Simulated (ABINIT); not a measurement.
**SnO2 (Cassiterite): G0W0 with and without spin-orbit coupling**

Aim: spinor G0W0 for SnO2 (Cassiterite) beside the scalar-relativistic result.

Program: ABINIT 10.8.3. Level of theory: PBE and many-body steps on it, plane waves. Results are calculated unless marked as measured.

**The experiments to reproduce.**

- Gap 3.6 eV: experimental gap quoted from earlier work; bulk crystal (quoted in “Study on the Photocatalytic Properties of Flower-Shaped SnO2”, 2022, pmc:9565917).

## 1. The structure

Symmetry: P4_2/mnm, No. 136, tetragonal system. The conventional cell has a = 4.738 Å, b = 4.738 Å, c = 3.187 Å, α = 90.00°, β = 90.00°, γ = 90.00°. Sn has 6 O at 2.05 to 2.06 Å nearest. Nearest to O lie 3 Sn at 2.05 to 2.06 Å. Farther neighbours and most contacts between anions are not listed.

The cell and positions come from the Crystallography Open Database and are kept as given unless a step says otherwise.

## 2. Empty states on the mesh, 2×2×4 mesh, 68 bands

This step: ABINIT 10.8.3; DFT, PBE, plane waves, norm-conserving pseudopotentials.

The sums over transitions need many empty states on a uniform mesh; this step solves for them.

File run.abi:

```
acell 3*1.0 Angstrom
rprim 
  4.738000000000 0.000000000000 0.000000000000
  0.000000000000 4.738000000000 0.000000000000
  0.000000000000 0.000000000000 3.186500000000
ntypat 2
znucl 50 8
natom 6
typat 1 1 2 2 2 2
xred 
  0.000000000000 0.000000000000 0.000000000000
  0.500000000000 0.500000000000 0.500000000000
  0.307100000000 0.307100000000 0.000000000000
  0.192900000000 0.807100000000 0.500000000000
  0.692900000000 0.692900000000 0.000000000000
  0.807100000000 0.192900000000 0.500000000000
pp_dirpath "pseudos"
pseudos "Sn.upf, O.upf"
ecut 42
ngkpt 2 2 4
nshiftk 1
shiftk 0 0 0
kptopt 1
chksymbreak 0
iscf -2
irdden 1
istwfk *1
nband 68
nbdbuf 6
tolwfr 1e-09
nstep 60
prtvol 0
indata_prefix "in"
outdata_prefix "out"
tmpdata_prefix "tmp"
```

The run is started by

```console
$ OMP_NUM_THREADS=1 mpirun -n 8 abinit run.abi > log
```

Numbers of over 12 decimals in the logs are rounded to 6 here.

What it wrote:

```text
.Version 10.8.3 of ABINIT. v10.8.2 released Aug 2026.

 Symmetries : space group P4_2/m n m (#136); Bravais tP (primitive tetrag.)
[... echo of the input left out ...]
== DATASET  1 ==================================================================
-   mpi_nproc: 8, omp_nthreads: 1 (-1 if OMP is not activated)
-    --> not optimal distribution: autoparal keyword recommended in input file <--

--- !DatasetInfo
iteration_state: {dtset: 1, }
dimensions: {natom: 6, nkpt: 9, mband: 68, nsppol: 1, nspinor: 1, nspden: 1, mpw: 6312, }
cutoff_energies: {ecut:  42.0, pawecutdg:  -1.0, }
[...]
0.97407    0.97407    0.98285    0.98285    1.02625    1.02625    1.04763    1.07586
   1.09149    1.12377    1.22145    1.22145    1.25530    1.25530    1.25938    1.28996
   1.36149    1.36149    1.38858    1.41252
 prteigrs : prtvol=0 or 1, do not print more k-points.

== END DATASET(S) ==============================================================
================================================================================

 -outvars: echo values of variables after computation  --------
            nband          68
             nkpt           9
          spgroup         136
 [... the other variables as echoed above ...]

 Calculation completed.
```

Run time: 18 s. Hardware: 8 MPI ranks of Arm Neoverse V2, shared host; peak memory 0.58 GiB.

Numbers from this step:

```
gap                                                           : 1.284 eV
k of the valence top                                          : 0, 0, 0
k of the conduction bottom                                    : 0, 0, 0
least direct gap                                              : 1.284 eV
k points computed                                             : 9
lowest point of the top converged band, above the valence top : 27.03 eV
```

On this mesh the gap is 1.284 eV.

The density comes from a self-consistent run that is not shown.

## 3. Screening, 2×2×4 mesh, 62 bands, screening to 81.6 eV

The RPA dielectric matrix is built and inverted for each q.

This step: RPA screening on PBE, plane waves, norm-conserving pseudopotentials.

Edit run.abi of step 2 so:

```diff
@@ -24,10 +24,11 @@
 chksymbreak 0
-iscf -2
-irdden 1
 istwfk *1
-nband 68
-nbdbuf 6
-tolwfr 1e-09
-nstep 60
-prtvol 0
+occopt 1
+irdwfk 1
+optdriver 3
+nband 62
+ecuteps 3
+inclvkb 0
+awtr 1
+symchi 1
 indata_prefix "in"
```

What it wrote:

```text
.Version 10.8.3 of ABINIT. v10.8.2 released Aug 2026.

 Symmetries : space group P4_2/m n m (#136); Bravais tP (primitive tetrag.)
[... echo of the input left out ...]
== DATASET  1 ==================================================================
-   mpi_nproc: 8, omp_nthreads: 1 (-1 if OMP is not activated)

--- !DatasetInfo
iteration_state: {dtset: 1, }
dimensions: {natom: 6, nkpt: 9, mband: 62, nsppol: 1, nspinor: 1, nspden: 1, mpw: 6312, }
cutoff_energies: {ecut:  42.0, pawecutdg:  -1.0, }
electrons: {nelect:   6.80000000E+01, charge:   0.00000000E+00, occopt:   1.00000000E+00, tsmear:   1.00000000E-02, }

 SCREENING: Calculation of the susceptibility and dielectric matrices

 Based on a program developped by R.W. Godby, V. Olevano, G. Onida, and L. Reining.
 Incorporated in ABINIT by V. Olevano, G.-M. Rignanese, and M. Torrent.
.Using double precision arithmetic ; gwpc =  8

[... cell and pseudopotentials left out ...]
--------------------------------------------------------------------------------

 ==== K-mesh for the wavefunctions ====
 Number of points in the irreducible wedge :     9
[... list of points left out ...]
 Together with 16 symmetry operations and time-reversal symmetry
 yields    16 points in the full Brillouin Zone.

 ==== Q-mesh for the screening function ====
 Number of points in the irreducible wedge :     9
[... list of points left out ...]
 Together with 16 symmetry operations and time-reversal symmetry
 yields    16 points in the full Brillouin Zone.

 setmesh: FFT mesh size selected  =    36x   36x   24
          total number of points  =        31104

 vcoul_init : cutoff-mode = AUXILIARY_FUNCTION
 q-points for optical limit:   1
     1)      0.000010    0.000020    0.000030

- screening: taking advantage of time-reversal symmetry
- Maximum band index for partially occupied states nbvw = 34
- Remaining bands to be divided among processors   nbcw = 28
- Number of bands treated by each node ~3

 Number of electrons calculated from density =   68.0000; Expected =   68.0000
 average of density, n =  0.140867
 r_s =    1.1923
 omega_plasma =   36.2043 [eV]

 calculating chi0 at frequencies [eV] :
  1    0.000000E+00    0.000000E+00
  2    0.000000E+00    3.620427E+01

--------------------------------------------------------------------------------
  q-point number  1        q = ( 0.000000, 0.000000, 0.000000) [r.l.u.]
--------------------------------------------------------------------------------
[... chi0 elements left out ...]
 For q-point:  0.000010 0.000020 0.000030
  dielectric constant =   7.4379
  dielectric constant without local fields =   7.6414

  Average fulfillment of the sum rule on Im[epsilon] for q-point    1 :     20.49  [%]
[... wings left out ...]
  q-point number  2        q = ( 0.500000, 0.000000, 0.000000) [r.l.u.]
--------------------------------------------------------------------------------
[... chi0 elements left out ...]
  Average fulfillment of the sum rule on Im[epsilon] for q-point    2 :     28.42  [%]

 [... 7 further q-points ...]
```

Wall time 7.1 s (8 MPI ranks); peak memory 2 GiB; 56 s of CPU time.

This step gave:

| Property | Result |
| --- | --- |
| ε∞ with local fields, on this mesh, along the program's q direction | 7.438 |
| the same without local fields | 7.641 |
| plasma frequency | 36.20 eV |
| plane waves in the screening matrix | 113 |

Local fields lower ε∞ by 3 %. On a Γ-centred mesh this coarse the value itself is usually too large, while a short band sum pulls it down.

## 4. Scalar-relativistic

The self-energy is evaluated for the states that the input lists, and the levels follow from it, in one-shot runs by the linearised quasiparticle equation.

This step: G0W0 on PBE, plane waves, norm-conserving pseudopotentials.

Edit run.abi of step 3 so:

```diff
@@ -27,8 +27,15 @@
 irdwfk 1
-optdriver 3
+optdriver 4
 nband 62
+gwcalctyp 0
+ecutsigx 42
+symsigma 1
+nkptgw 1
+kptgw 
+  0.0000000000 0.0000000000 0.0000000000
+bdgw 
+  32 36
 ecuteps 3
-inclvkb 0
-awtr 1
-symchi 1
+irdscr 1
+ppmodel 1
 indata_prefix "in"
```

What it wrote:

```text
.Version 10.8.3 of ABINIT. v10.8.2 released Aug 2026.

 Symmetries : space group P4_2/m n m (#136); Bravais tP (primitive tetrag.)
[... echo of the input left out ...]
== DATASET  1 ==================================================================
-   mpi_nproc: 8, omp_nthreads: 1 (-1 if OMP is not activated)

--- !DatasetInfo
iteration_state: {dtset: 1, }
dimensions: {natom: 6, nkpt: 9, mband: 62, nsppol: 1, nspinor: 1, nspden: 1, mpw: 6312, }
cutoff_energies: {ecut:  42.0, pawecutdg:  -1.0, }
electrons: {nelect:   6.80000000E+01, charge:   0.00000000E+00, occopt:   1.00000000E+00, tsmear:   1.00000000E-02, }

 SIGMA: Calculation of the GW corrections

 Based on a program developped by R.W. Godby, V. Olevano, G. Onida, and L. Reining.
 Incorporated in ABINIT by V. Olevano, G.-M. Rignanese, and M. Torrent.
.Using double precision arithmetic ; gwpc =  8

[... cell and pseudopotentials left out ...]
--------------------------------------------------------------------------------

 ==== K-mesh for the wavefunctions ====
 Number of points in the irreducible wedge :     9
[... list of points left out ...]
 Together with 16 symmetry operations and time-reversal symmetry
 yields    16 points in the full Brillouin Zone.

 ==== Q-mesh for screening function ====
 Number of points in the irreducible wedge :     9
[... list of points left out ...]
 Together with 16 symmetry operations and time-reversal symmetry
 yields    16 points in the full Brillouin Zone.

 vcoul_init : cutoff-mode = AUXILIARY_FUNCTION
 q-points for optical limit:   1
     1)      0.000010    0.000020    0.000030
 setmesh: FFT mesh size selected  =    54x   54x   36
          total number of points  =       104976

 Number of electrons calculated from density =   68.0000; Expected =   68.0000
 average of density, n =  0.140867
 r_s =    1.1923
 omega_plasma =   36.2043 [eV]

 === KS Band Gaps ===
  >>>> For spin  1
   Minimum direct gap =   1.2836 [eV], located at k-point      :   0.0000  0.0000  0.0000
   Fundamental gap    =   1.2836 [eV], Top of valence bands at :   0.0000  0.0000  0.0000
                                       Bottom of conduction at :   0.0000  0.0000  0.0000
 SIGMA fundamental parameters:
 PLASMON POLE MODEL  1
 number of plane-waves for SigmaX                 6273
 number of plane-waves for SigmaC and W            113
 number of plane-waves for wavefunctions          6273
 number of bands                                    62
 number of independent spin polarizations            1
 number of spinorial components                      1
 number of k-points in IBZ                           9
 number of q-points in IBZ                           9
 number of symmetry operations                      16
 number of k-points in BZ                           16
 number of q-points in BZ                           16
 number of frequencies for dSigma/dE                 9
 frequency step for dSigma/dE [eV]                0.25
 number of omega for Sigma on real axis              0
 max omega for Sigma on real axis  [eV]           0.00
 zcut for avoiding poles [eV]                     0.10

 EPSILON^-1 parameters (SCR file):
 dimension of the eps^-1 matrix on file            113
 dimension of the eps^-1 matrix used               113
 number of plane-waves for wavefunctions          6273
 number of bands                                    62
 number of q-points in IBZ                           9
 number of frequencies                               2
 number of real frequencies                          1
 number of imag frequencies                          1

 matrix elements of self-energy operator (all in [eV])

 Perturbative Calculation

--- !SelfEnergy_ee
iteration_state: {dtset: 1, }
kpoint     : [   0.000,    0.000,    0.000, ]
spin       : 1
KS_gap     :    1.284
QP_gap     :    2.707
Delta_QP_KS:    1.424
data: !SigmaeeData |
     Band     E0 <VxcDFT>   SigX SigC(E0)      Z dSigC/dE  Sig(E)    E-E0       E
       32   6.013 -20.019 -25.554   5.584   0.782  -0.279 -19.980   0.039   6.052
       33   6.013 -20.019 -25.554   5.584   0.782  -0.279 -19.980   0.039   6.052
       34   6.777 -20.354 -26.147   5.814   0.782  -0.278 -20.338   0.016   6.793
       35   8.061 -16.496 -12.268  -2.521   0.843  -0.186 -15.056   1.440   9.501
       36  12.920 -16.300 -10.641  -3.166   0.834  -0.199 -14.220   2.079  14.999

== END DATASET(S) ==============================================================
================================================================================

 -outvars: echo values of variables after computation  --------
           etotal      0.0000000000E+00
            nband          62
             nkpt           9
          spgroup         136
 [... the other variables as echoed above ...]

 Calculation completed.
```

The job ended after 2.7 s (8 MPI ranks; peak memory 0.2 GiB).

Numbers from this step:

- G0W0 gap on the points computed: 2.708 eV
- starting gap on the mesh: 1.284 eV
- k of the valence top: 0, 0, 0
- k of the conduction bottom: 0, 0, 0
- Z at the valence top: 0.782
- Z at the conduction bottom: 0.843
- least direct G0W0 gap on the computed points: 2.708 eV

The gap on the mesh goes from 1.28 eV to 2.71 eV, a correction of +1.42 eV.

## 5. Empty states on the mesh, 2×2×4 mesh, 136 bands

This step: DFT, PBE with spin-orbit coupling, plane waves, norm-conserving pseudopotentials.

Edit run.abi of step 4 so:

```diff
@@ -19,2 +19,3 @@
 ecut 42
+nspinor 2
 ngkpt 2 2 4
@@ -24,18 +25,10 @@
 chksymbreak 0
+iscf -2
+irdden 1
 istwfk *1
-occopt 1
-irdwfk 1
-optdriver 4
-nband 62
-gwcalctyp 0
-ecutsigx 42
-symsigma 1
-nkptgw 1
-kptgw 
-  0.0000000000 0.0000000000 0.0000000000
-bdgw 
-  32 36
-ecuteps 3
-irdscr 1
-ppmodel 1
+nband 136
+nbdbuf 12
+tolwfr 1e-09
+nstep 60
+prtvol 0
 indata_prefix "in"
```

What it wrote:

```text
.Version 10.8.3 of ABINIT. v10.8.2 released Aug 2026.

 Symmetries : space group P4_2/m n m (#136); Bravais tP (primitive tetrag.)
[... echo of the input left out ...]
== DATASET  1 ==================================================================
-   mpi_nproc: 8, omp_nthreads: 1 (-1 if OMP is not activated)
-    --> not optimal distribution: autoparal keyword recommended in input file <--

--- !DatasetInfo
iteration_state: {dtset: 1, }
dimensions: {natom: 6, nkpt: 9, mband: 136, nsppol: 1, nspinor: 2, nspden: 1, mpw: 6312, }
cutoff_energies: {ecut:  42.0, pawecutdg:  -1.0, }
[...]
1.25507    1.25507    1.25592    1.25592    1.25956    1.25956    1.28991    1.28991
   1.35981    1.35981    1.36279    1.36280    1.38848    1.38862    1.41142    1.41281
 prteigrs : prtvol=0 or 1, do not print more k-points.

== END DATASET(S) ==============================================================
================================================================================

 -outvars: echo values of variables after computation  --------
            nband         136
             nkpt           9
          spgroup         136
 [... the other variables as echoed above ...]

 Calculation completed.
```

Elapsed: 1.7 min, on 8 MPI ranks; peak memory 0.87 GiB.

This step gave:

| Property | Result |
| --- | --- |
| gap | 1.293 eV |
| k of the valence top | 0, 0, 0 |
| k of the conduction bottom | 0, 0, 0 |
| least direct gap | 1.293 eV |
| k points computed | 9 |
| lowest point of the top converged band, above the valence top | 27.02 eV |

On this mesh the gap is 1.293 eV.

The density comes from a self-consistent run that is not shown, made with spin-orbit coupling and fully relativistic files.

## 6. Screening, 2×2×4 mesh, 124 bands, screening to 81.6 eV

This step: RPA screening on PBE with spin-orbit coupling, plane waves, norm-conserving pseudopotentials.

Edit run.abi of step 5 so:

```diff
@@ -25,10 +25,11 @@
 chksymbreak 0
-iscf -2
-irdden 1
 istwfk *1
-nband 136
-nbdbuf 12
-tolwfr 1e-09
-nstep 60
-prtvol 0
+occopt 1
+irdwfk 1
+optdriver 3
+nband 124
+ecuteps 3
+inclvkb 0
+awtr 1
+symchi 1
 indata_prefix "in"
```

What it wrote:

```text
.Version 10.8.3 of ABINIT. v10.8.2 released Aug 2026.

 Symmetries : space group P4_2/m n m (#136); Bravais tP (primitive tetrag.)
[... echo of the input left out ...]
== DATASET  1 ==================================================================
-   mpi_nproc: 8, omp_nthreads: 1 (-1 if OMP is not activated)

--- !DatasetInfo
iteration_state: {dtset: 1, }
dimensions: {natom: 6, nkpt: 9, mband: 124, nsppol: 1, nspinor: 2, nspden: 1, mpw: 6312, }
cutoff_energies: {ecut:  42.0, pawecutdg:  -1.0, }
electrons: {nelect:   6.80000000E+01, charge:   0.00000000E+00, occopt:   1.00000000E+00, tsmear:   1.00000000E-02, }

 SCREENING: Calculation of the susceptibility and dielectric matrices

 Based on a program developped by R.W. Godby, V. Olevano, G. Onida, and L. Reining.
 Incorporated in ABINIT by V. Olevano, G.-M. Rignanese, and M. Torrent.
.Using double precision arithmetic ; gwpc =  8

[... cell and pseudopotentials left out ...]
--------------------------------------------------------------------------------

 ==== K-mesh for the wavefunctions ====
 Number of points in the irreducible wedge :     9
[... list of points left out ...]
 Together with 16 symmetry operations and time-reversal symmetry
 yields    16 points in the full Brillouin Zone.

 ==== Q-mesh for the screening function ====
 Number of points in the irreducible wedge :     9
[... list of points left out ...]
 Together with 16 symmetry operations and time-reversal symmetry
 yields    16 points in the full Brillouin Zone.

 setmesh: FFT mesh size selected  =    36x   36x   24
          total number of points  =        31104

 vcoul_init : cutoff-mode = AUXILIARY_FUNCTION
 q-points for optical limit:   1
     1)      0.000010    0.000020    0.000030

- screening: taking advantage of time-reversal symmetry
- Maximum band index for partially occupied states nbvw = 68
- Remaining bands to be divided among processors   nbcw = 56
- Number of bands treated by each node ~7

 Number of electrons calculated from density =   68.0000; Expected =   68.0000
 average of density, n =  0.140867
 r_s =    1.1923
 omega_plasma =   36.2043 [eV]

 calculating chi0 at frequencies [eV] :
  1    0.000000E+00    0.000000E+00
  2    0.000000E+00    3.620427E+01

--------------------------------------------------------------------------------
  q-point number  1        q = ( 0.000000, 0.000000, 0.000000) [r.l.u.]
--------------------------------------------------------------------------------
[... chi0 elements left out ...]
 For q-point:  0.000010 0.000020 0.000030
  dielectric constant =   7.4174
  dielectric constant without local fields =   7.6204

  Average fulfillment of the sum rule on Im[epsilon] for q-point    1 :     20.51  [%]
[... wings left out ...]
  q-point number  2        q = ( 0.500000, 0.000000, 0.000000) [r.l.u.]
--------------------------------------------------------------------------------
[... chi0 elements left out ...]
  Average fulfillment of the sum rule on Im[epsilon] for q-point    2 :     28.46  [%]

 [... 7 further q-points ...]
```

It took 51 s on 8 MPI ranks; peak memory 6.6 GiB.

This step gave:

- ε∞ with local fields, on this mesh, along the program's q direction: 7.417
- the same without local fields: 7.620
- plasma frequency: 36.20 eV
- plane waves in the screening matrix: 113

(Continued in part 2 of 2.)

[Paths, hosts, dates, memory and timing lines, banners, echoed tables and standing remarks are left out of the program output.]

[Logs are printed without paths, hosts, clocks, repeated set-up lines and the standing remarks that a program may print on its own settings, such as how far it seeks lower states.]

[Runs of the session that timed out or met a known fault of the program may be left out.]

[Hosts, paths, dates, database ids (printed as entryN), source tags and the programs' standing remarks are cut or masked in the printed files.]

[G0W0 gaps are taken among the corrected bands and points alone; a level outside them can change the order at an edge.]

[Where the unnamed code stands beside ABINIT at settings called matched, ABINIT's density can come from a denser mesh and the files from another edition; pairs whose starting gaps differed by over 0.03 eV were left out, so agreement reads better than it is.]
